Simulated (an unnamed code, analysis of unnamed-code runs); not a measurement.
# Preparing SiO2 (P3_121) as a host crystal, part 3 of 3

Aim: the runs on the perfect crystal SiO2 (P3_121) that a defect calculation needs first.

unnamed code; plane-wave PAW DFT, LDA; relaxation of the host's cell and atoms (the session's first sound run).

So far: The starting structure; Host cell relaxation; Primitive cell on a dense mesh; Self-consistent run; Defect free supercell relaxed from its symmetric sites.

## 6. Defect free supercell relaxed from displaced atoms

This step: plane-wave PAW DFT, LDA; relaxation of the defect-free supercell from random displacements, a test of the host's stability (unnamed code).

File pristine.rattled/input.yaml:

```yaml
crystal:
  lattice:
    - [9.7357570985, 0.0, 0.0]
    - [-4.8678785493, 8.4314129724, 0.0]
    - [0.0, 0.0, 10.7329615623]
  atoms:
    - { symbol: Si, position: [0.232455828, 0.0, 0.1666666666] }
    - { symbol: Si, position: [0.0, 0.232455828, 0.3333333334] }
    - { symbol: Si, position: [0.267544172, 0.267544172, 0.0] }
    - { symbol: O, position: [0.2056234429, 0.1379257271, 0.1104903888] }
    - { symbol: O, position: [0.3620742729, 0.0676977158, 0.2771570555] }
    - { symbol: O, position: [0.4323022842, 0.2943765571, 0.4438237222] }
    - { symbol: O, position: [0.1379257271, 0.2056234429, 0.3895096112] }
    - { symbol: O, position: [0.0676977158, 0.3620742729, 0.2228429445] }
    - { symbol: O, position: [0.2943765571, 0.4323022842, 0.0561762778] }
    - { symbol: Si, position: [0.232455828, 0.0, 0.6666666666] }
    - { symbol: Si, position: [0.0, 0.232455828, 0.8333333333] }
    - { symbol: Si, position: [0.267544172, 0.267544172, 0.5] }
    - { symbol: O, position: [0.2056234429, 0.1379257271, 0.6104903888] }
    - { symbol: O, position: [0.3620742729, 0.0676977158, 0.7771570555] }
    - { symbol: O, position: [0.4323022842, 0.2943765571, 0.9438237222] }
    - { symbol: O, position: [0.1379257271, 0.2056234429, 0.8895096112] }
    - { symbol: O, position: [0.0676977158, 0.3620742729, 0.7228429445] }
    - { symbol: O, position: [0.2943765571, 0.4323022842, 0.5561762778] }
    - { symbol: Si, position: [0.232455828, 0.5, 0.1666666666] }
    - { symbol: Si, position: [0.0, 0.732455828, 0.3333333334] }
    - { symbol: Si, position: [0.267544172, 0.767544172, 0.0] }
    - { symbol: O, position: [0.2056234429, 0.6379257271, 0.1104903888] }
    - { symbol: O, position: [0.3620742729, 0.5676977158, 0.2771570555] }
    - { symbol: O, position: [0.4323022842, 0.7943765571, 0.4438237222] }
    - { symbol: O, position: [0.1379257271, 0.7056234429, 0.3895096112] }
    - { symbol: O, position: [0.0676977158, 0.8620742729, 0.2228429445] }
    - { symbol: O, position: [0.2943765571, 0.9323022842, 0.0561762778] }
    - { symbol: Si, position: [0.232455828, 0.5, 0.6666666666] }
    - { symbol: Si, position: [0.0, 0.732455828, 0.8333333333] }
    - { symbol: Si, position: [0.267544172, 0.767544172, 0.5] }
    - { symbol: O, position: [0.2056234429, 0.6379257271, 0.6104903888] }
    - { symbol: O, position: [0.3620742729, 0.5676977158, 0.7771570555] }
    - { symbol: O, position: [0.4323022842, 0.7943765571, 0.9438237222] }
    - { symbol: O, position: [0.1379257271, 0.7056234429, 0.8895096112] }
    - { symbol: O, position: [0.0676977158, 0.8620742729, 0.7228429445] }
    - { symbol: O, position: [0.2943765571, 0.9323022842, 0.5561762778] }
    - { symbol: Si, position: [0.732455828, 0.0, 0.1666666666] }
    - { symbol: Si, position: [0.5, 0.232455828, 0.3333333334] }
    - { symbol: Si, position: [0.767544172, 0.267544172, 0.0] }
    - { symbol: O, position: [0.7056234429, 0.1379257271, 0.1104903888] }
    - { symbol: O, position: [0.8620742729, 0.0676977158, 0.2771570555] }
    - { symbol: O, position: [0.9323022842, 0.2943765571, 0.4438237222] }
    - { symbol: O, position: [0.6379257271, 0.2056234429, 0.3895096112] }
    - { symbol: O, position: [0.5676977158, 0.3620742729, 0.2228429445] }
    - { symbol: O, position: [0.7943765571, 0.4323022842, 0.0561762778] }
    - { symbol: Si, position: [0.732455828, 0.0, 0.6666666666] }
    - { symbol: Si, position: [0.5, 0.232455828, 0.8333333333] }
    - { symbol: Si, position: [0.767544172, 0.267544172, 0.5] }
    - { symbol: O, position: [0.7056234429, 0.1379257271, 0.6104903888] }
    - { symbol: O, position: [0.8620742729, 0.0676977158, 0.7771570555] }
    - { symbol: O, position: [0.9323022842, 0.2943765571, 0.9438237222] }
    - { symbol: O, position: [0.6379257271, 0.2056234429, 0.8895096112] }
    - { symbol: O, position: [0.5676977158, 0.3620742729, 0.7228429445] }
    - { symbol: O, position: [0.7943765571, 0.4323022842, 0.5561762778] }
    - { symbol: Si, position: [0.732455828, 0.5, 0.1666666666] }
    - { symbol: Si, position: [0.5, 0.732455828, 0.3333333334] }
    - { symbol: Si, position: [0.767544172, 0.767544172, 0.0] }
    - { symbol: O, position: [0.7056234429, 0.6379257271, 0.1104903888] }
    - { symbol: O, position: [0.8620742729, 0.5676977158, 0.2771570555] }
    - { symbol: O, position: [0.9323022842, 0.7943765571, 0.4438237222] }
    - { symbol: O, position: [0.6379257271, 0.7056234429, 0.3895096112] }
    - { symbol: O, position: [0.5676977158, 0.8620742729, 0.2228429445] }
    - { symbol: O, position: [0.7943765571, 0.9323022842, 0.0561762778] }
    - { symbol: Si, position: [0.732455828, 0.5, 0.6666666666] }
    - { symbol: Si, position: [0.5, 0.732455828, 0.8333333333] }
    - { symbol: Si, position: [0.767544172, 0.767544172, 0.5] }
    - { symbol: O, position: [0.7056234429, 0.6379257271, 0.6104903888] }
    - { symbol: O, position: [0.8620742729, 0.5676977158, 0.7771570555] }
    - { symbol: O, position: [0.9323022842, 0.7943765571, 0.9438237222] }
    - { symbol: O, position: [0.6379257271, 0.7056234429, 0.8895096112] }
    - { symbol: O, position: [0.5676977158, 0.8620742729, 0.7228429445] }
    - { symbol: O, position: [0.7943765571, 0.9323022842, 0.5561762778] }
basis:
  ecutwfc: 420
  xc_grid: 2
hamiltonian:
  xc: lda
kpoints:
  mp_grid: { grid: [1, 1, 1] }
scf:
  occupations: { method: fermi_dirac, width: 0.01 }
  max_iter: 80
output:
  forces: true
relax:
  f_tol: 0.01
  max_steps: 120
  random_displacement: { amplitude: 0.08, seed: 57 }
checkpoint:
  write: "../pristine.rattled.run"
  compress: false
  write_wavefunctions: false
  write_every: 100000
```

Run with:

```console
$ dft run input.yaml --threads 4 --pin off --max-ram 7536MiB --backend cpu --events-out ev --progress --plain --runs-dir out
```

Numbers of over 12 decimals in the logs are rounded to 6 here.

Output:

```text
[...]
Crystal: 72 atoms, lattice volume = 881.028 Å³
Basis set: ecut = 420 eV, 17231 PW (Γ), exchange–correlation on 144×144×144 points (8 copies of the dense FFT grid, shifted against one another)
Bands: 264, of which v1, the nominal top of the filled ones, is band 192 counted from 1 (191 counted from 0)
Symmetry: 1 space group operations
k-points: 1
[...]
SCF iter   1: F=—  HF=-41337.168727 eV  |F-HF|=—  |Δ(HF+E_count)|=         —  Δρ=1.40e-2  dr2=1.54e0  ethr=1.77e-3  ⟨swp⟩=7.0  Hψ=1279  notcnv=0  defer=35
[...]
SCF iter   7: F=-41336.710894 eV  HF=-41336.710895 eV  |F-HF|=8.60e-7  |Δ(HF+E_count)|=   2.76e-6  Δρ=1.50e-5  dr2=1.55e-6  ethr=6.51e-10  ⟨swp⟩=4.0  Hψ=798  notcnv=0
SCF 1 converged in 7 iterations: F = -41336.710894 eV  dr2 = 1.55e-6
[...]
relax step   1: F+E_penalty+E_count = -41336.71089446 eV  Δ(F+E_penalty+E_count) = +0.000e0 eV  max|allowed force component| = 7.805e0 eV/Å  Δτ_max = 0.0000 Å  (7 SCF iters, dr2 threshold 2.50e-6 eV, accepted)
[...]
relax step   2: F+E_penalty+E_count = -41341.82621343 eV  Δ(F+E_penalty+E_count) = -5.115e0 eV  max|allowed force component| = 4.682e0 eV/Å  Δτ_max = 0.0500 Å  (6 SCF iters, dr2 threshold 1.00e-4 eV, accepted)
relax step   3: F+E_penalty+E_count = -41345.21565528 eV  Δ(F+E_penalty+E_count) = -3.389e0 eV  max|allowed force component| = 1.052e-1 eV/Å  Δτ_max = 0.0855 Å  (6 SCF iters, dr2 threshold 1.00e-4 eV, accepted)
relax step   4: F+E_penalty+E_count = -41345.22990002 eV  Δ(F+E_penalty+E_count) = -1.424e-2 eV  max|allowed force component| = 4.739e-3 eV/Å  Δτ_max = 0.0386 Å  (7 SCF iters, dr2 threshold 6.91e-7 eV, accepted)
[...]
SCF iter   2: F=-41345.229900 eV  HF=-41345.229900 eV  |F-HF|=5.65e-9  |Δ(HF+E_count)|=   7.94e-9  Δρ=1.16e-6  dr2=1.34e-8  ethr=8.88e-12  ⟨swp⟩=3.0  Hψ=600  notcnv=0
SCF 5 converged in 2 iterations: F = -41345.229900 eV  dr2 = 1.34e-8
relax step   5: F+E_penalty+E_count = -41345.22990003 eV  Δ(F+E_penalty+E_count) = -3.907e-9 eV  max|allowed force component| = 4.732e-3 eV/Å  Δτ_max = 0.0000 Å  (2 SCF iters, accepted)
SCF converged after 2 iterations
Free energy (F): -41345.229900 eV
[...]
Internal energy: -41345.229900 eV  (E = F + TS)
E sigma→0 (E₀):  -41345.229900 eV
Fermi energy:    5.352790 eV
[...]
--- Forces (eV/Å), atoms counted from 1 ---
  atom   1  Si     0.00211618    -0.00053621     0.00238321
  atom   2  Si    -0.00148315     0.00322173     0.00241019
  atom   3  Si     0.00035414    -0.00414510    -0.00021384
  atom   4  O     -0.00246755    -0.00196940    -0.00149015
  atom   5  O     -0.00209629    -0.00109194    -0.00289056
  atom   6  O     -0.00070518     0.00260754    -0.00075706
  atom   7  O      0.00097581     0.00126884    -0.00167363
  atom   8  O     -0.00314156     0.00059222     0.00014434
  atom   9  O     -0.00242469    -0.00130724    -0.00077793
  atom  10  Si     0.00268075     0.00158601    -0.00068749
  atom  11  Si    -0.00174918     0.00002505    -0.00090201
  atom  12  Si    -0.00299816    -0.00162448    -0.00200660
  atom  13  O      0.00124510     0.00184358    -0.00313572
  atom  14  O     -0.00183222     0.00133052     0.00046737
  atom  15  O      0.00119053     0.00027657     0.00269266
  atom  16  O      0.00355738     0.00053278    -0.00144627
  atom  17  O     -0.00017252    -0.00411126    -0.00265146
  atom  18  O     -0.00077554     0.00318962     0.00053940
  atom  19  Si     0.00208633    -0.00201841    -0.00015466
  atom  20  Si    -0.00198876     0.00044669     0.00309098
  atom  21  Si    -0.00031346    -0.00351622     0.00058429
  atom  22  O     -0.00040556     0.00026387    -0.00141876
  atom  23  O      0.00085514    -0.00071374    -0.00081614
  atom  24  O      0.00248493    -0.00158635     0.00096508
  atom  25  O      0.00187827    -0.00097736     0.00011341
  atom  26  O     -0.00112755    -0.00142587    -0.00038120
  atom  27  O     -0.00115463     0.00245448    -0.00105241
  atom  28  Si     0.00410212    -0.00012674     0.00003951
  atom  29  Si    -0.00306662     0.00405098    -0.00280578
  atom  30  Si    -0.00100844    -0.00232683     0.00133479
  atom  31  O     -0.00194316     0.00076078     0.00168052
  atom  32  O     -0.00288713    -0.00221771     0.00076517
  atom  33  O     -0.00011499     0.00043035    -0.00073611
  atom  34  O      0.00139346    -0.00033382    -0.00032046
  atom  35  O     -0.00071047    -0.00073677     0.00133778
  atom  36  O      0.00232058     0.00132398     0.00209269
  atom  37  Si     0.00330220    -0.00120933     0.00184027
  atom  38  Si    -0.00151591     0.00375381     0.00098654
  atom  39  Si     0.00152646    -0.00318770    -0.00133065
  atom  40  O     -0.00066579     0.00203133     0.00015901
[...]
atom  61  O      0.00064478    -0.00006596    -0.00102075
  atom  62  O     -0.00246703    -0.00023420     0.00245359
  atom  63  O     -0.00013288     0.00081181     0.00003885
  atom  64  Si     0.00284569     0.00161591    -0.00059633
  atom  65  Si     0.00029464     0.00047863     0.00002773
  atom  66  Si    -0.00243684    -0.00113999    -0.00069393
  atom  67  O     -0.00143932     0.00075975    -0.00181945
  atom  68  O      0.00118738    -0.00079589    -0.00018067
  atom  69  O      0.00021727     0.00135530    -0.00135479
  atom  70  O      0.00071871    -0.00077680     0.00037257
  atom  71  O     -0.00049406    -0.00202864    -0.00125550
  atom  72  O     -0.00015030     0.00273878     0.00002258
  max |Σ_I F_I| component: 3.13e-6 eV/Å
--- Relaxed structure (5 steps of the walk, 5 accepted, 0 SCFs on fresh bases) ---
  F+E_penalty+E_count = -41345.22990003 eV   max|allowed force component| = 4.732e-3 eV/Å
  atoms:
    - { symbol: Si, position: [0.232475, -0.000115, 0.167362] }
    - { symbol: Si, position: [-8.351916186463693e-5, 0.231957, 0.333900] }
    - { symbol: Si, position: [0.267509, 0.267584, 0.000684] }
    - { symbol: O, position: [0.205969, 0.137948, 0.111111] }
    - { symbol: O, position: [0.362359, 0.067384, 0.277647] }
    - { symbol: O, position: [0.431591, 0.293228, 0.445012] }
    - { symbol: O, position: [0.137399, 0.204694, 0.390405] }
    - { symbol: O, position: [0.067802, 0.361473, 0.223390] }
    - { symbol: O, position: [0.295047, 0.432494, 0.057066] }
    - { symbol: Si, position: [0.231578, -0.000817, 0.667431] }
    - { symbol: Si, position: [-0.000346, 0.232726, 0.834258] }
    - { symbol: Si, position: [0.266848, 0.266615, 0.500995] }
    - { symbol: O, position: [0.204397, 0.136973, 0.611461] }
    - { symbol: O, position: [0.361516, 0.066889, 0.777659] }
    - { symbol: O, position: [0.431868, 0.294336, 0.943775] }
    - { symbol: O, position: [0.137152, 0.205553, 0.890803] }
    - { symbol: O, position: [0.067656, 0.362666, 0.724060] }
    - { symbol: O, position: [0.293891, 0.431446, 0.557097] }
    - { symbol: Si, position: [0.232477, 0.499719, 0.167419] }
    - { symbol: Si, position: [-0.000419, 0.732372, 0.333827] }
    - { symbol: Si, position: [0.267143, 0.767024, 0.000784] }
    - { symbol: O, position: [0.205243, 0.637355, 0.111209] }
    - { symbol: O, position: [0.361824, 0.567404, 0.278043] }
    - { symbol: O, position: [0.431926, 0.794800, 0.444039] }
    - { symbol: O, position: [0.137179, 0.705104, 0.390078] }
    - { symbol: O, position: [0.067594, 0.862467, 0.223728] }
    - { symbol: O, position: [0.294085, 0.931770, 0.057003] }
    - { symbol: Si, position: [0.232327, 0.499856, 0.667271] }
    - { symbol: Si, position: [-0.000565, 0.731612, 0.834241] }
    - { symbol: Si, position: [0.267008, 0.767264, 0.500376] }
    - { symbol: O, position: [0.205362, 0.637455, 0.610659] }
    - { symbol: O, position: [0.362441, 0.567890, 0.777347] }
    - { symbol: O, position: [0.431880, 0.794069, 0.944463] }
    - { symbol: O, position: [0.137319, 0.704798, 0.890468] }
    - { symbol: O, position: [0.067000, 0.861278, 0.723805] }
    - { symbol: O, position: [0.293500, 0.931764, 0.556784] }
    - { symbol: Si, position: [0.732299, -0.000394, 0.167298] }
    - { symbol: Si, position: [0.499670, 0.232157, 0.334243] }
    - { symbol: Si, position: [0.766582, 0.266935, 0.000757] }
    - { symbol: O, position: [0.705056, 0.137247, 0.111144] }
    - { symbol: O, position: [0.861940, 0.067264, 0.277738] }
    - { symbol: O, position: [0.932398, 0.294369, 0.444145] }
    - { symbol: O, position: [0.637994, 0.205747, 0.390060] }
    - { symbol: O, position: [0.566908, 0.362436, 0.224238] }
    - { symbol: O, position: [0.792819, 0.431396, 0.056994] }
    - { symbol: Si, position: [0.732389, 4.194757196332936e-5, 0.667385] }
    - { symbol: Si, position: [0.499418, 0.231686, 0.833744] }
    - { symbol: Si, position: [0.767715, 0.267530, 0.500428] }
    - { symbol: O, position: [0.705528, 0.137679, 0.610699] }
    - { symbol: O, position: [0.862191, 0.068051, 0.777674] }
    - { symbol: O, position: [0.931556, 0.294583, 0.944457] }
    - { symbol: O, position: [0.636804, 0.204389, 0.890407] }
    - { symbol: O, position: [0.567541, 0.361137, 0.723174] }
    - { symbol: O, position: [0.794878, 0.432283, 0.556850] }
    - { symbol: Si, position: [0.731510, 0.499733, 0.167400] }
    - { symbol: Si, position: [0.499690, 0.732240, 0.334088] }
    - { symbol: Si, position: [0.767135, 0.767222, 0.000655] }
    - { symbol: O, position: [0.704492, 0.637423, 0.111004] }
    - { symbol: O, position: [0.861880, 0.567787, 0.277295] }
    - { symbol: O, position: [0.931755, 0.794171, 0.444275] }
    - { symbol: O, position: [0.637117, 0.705054, 0.390775] }
    - { symbol: O, position: [0.567648, 0.861585, 0.223460] }
    - { symbol: O, position: [0.794524, 0.932148, 0.056877] }
    - { symbol: Si, position: [0.732314, 0.499364, 0.667317] }
    - { symbol: Si, position: [0.499868, 0.732567, 0.833936] }
    - { symbol: Si, position: [0.767136, 0.767045, 0.500925] }
    - { symbol: O, position: [0.705336, 0.637211, 0.611220] }
    - { symbol: O, position: [0.861650, 0.566851, 0.777992] }
    - { symbol: O, position: [0.931800, 0.793627, 0.944672] }
    - { symbol: O, position: [0.637733, 0.705654, 0.890074] }
    - { symbol: O, position: [0.567558, 0.862664, 0.723839] }
    - { symbol: O, position: [0.794240, 0.931756, 0.557332] }
```

The job ended after 15 s (4 threads of Arm Neoverse V2, shared host; peak memory 0.9 GiB; 58 s of CPU time).

Step by step:

```
step  energy less that of the first step (eV)  largest force component (eV/Å)
   1                                   0.0000                          7.8046
   2                                  -5.1153                          4.6823
   3                                  -8.5048                          0.1052
   4                                  -8.5190                          0.0047
   5                                  -8.5190                          0.0047
```

The atoms that moved most (Å, from the sites as typed, ahead of the random displacement, the mean shift of all atoms taken out):

```
atom      dx      dy      dz  length
 O44  -0.008   0.006   0.007   0.012
 O45  -0.009  -0.005   0.001   0.010
 O17  -0.002   0.008   0.006   0.010
 O24  -0.004   0.006  -0.005   0.009
  O9   0.007   0.004   0.002   0.009
 O71  -0.002   0.008   0.003   0.009
 O15  -0.002   0.003  -0.008   0.009
 O16  -0.005   0.002   0.006   0.009
```

The relaxation ends 118 meV an atom lower than the displaced start, with a largest force component of 0.0047 eV/Å.

## 7. What came out

```json
{"primitive cell vectors, lengths": "4.868, 4.868, 5.366 Å", "supercell relaxed in its symmetry less the displaced and relaxed one": "0.000 eV", "energy an atom at the zone centre alone less that on the dense mesh": "0.001 eV"}
```

**Reading.** Step 2: The cell shrank by 4.7 % in volume. Step 2: From the first step to the last the energy fell by 0.047 eV, across changes of basis, and the largest move was 0.06 Å (O8 and 5 other atoms alike). Step 6: The energy fell by 8.519 eV from the randomly displaced start; against the sites as typed, O44 ends farthest off, by 0.01 Å, once the mean shift is taken out. The displaced cell ends within 0.01 eV of the symmetric one relaxed in its symmetry, so no lower structure shows in this supercell. All at zero temperature.

[Logs are printed without paths, hosts, clocks, repeated set-up lines and the standing remarks that a program may print on its own settings, such as how far it seeks lower states.]

[Hosts, paths, dates, database ids (printed as entryN), source tags and the programs' standing remarks are cut or masked in the printed files.]

[Runs of the host that timed out are not shown.]

[For some hosts the program warned that the k-mesh of the response run may be too coarse for force constants and the static dielectric constant; such warnings are not always shown.]
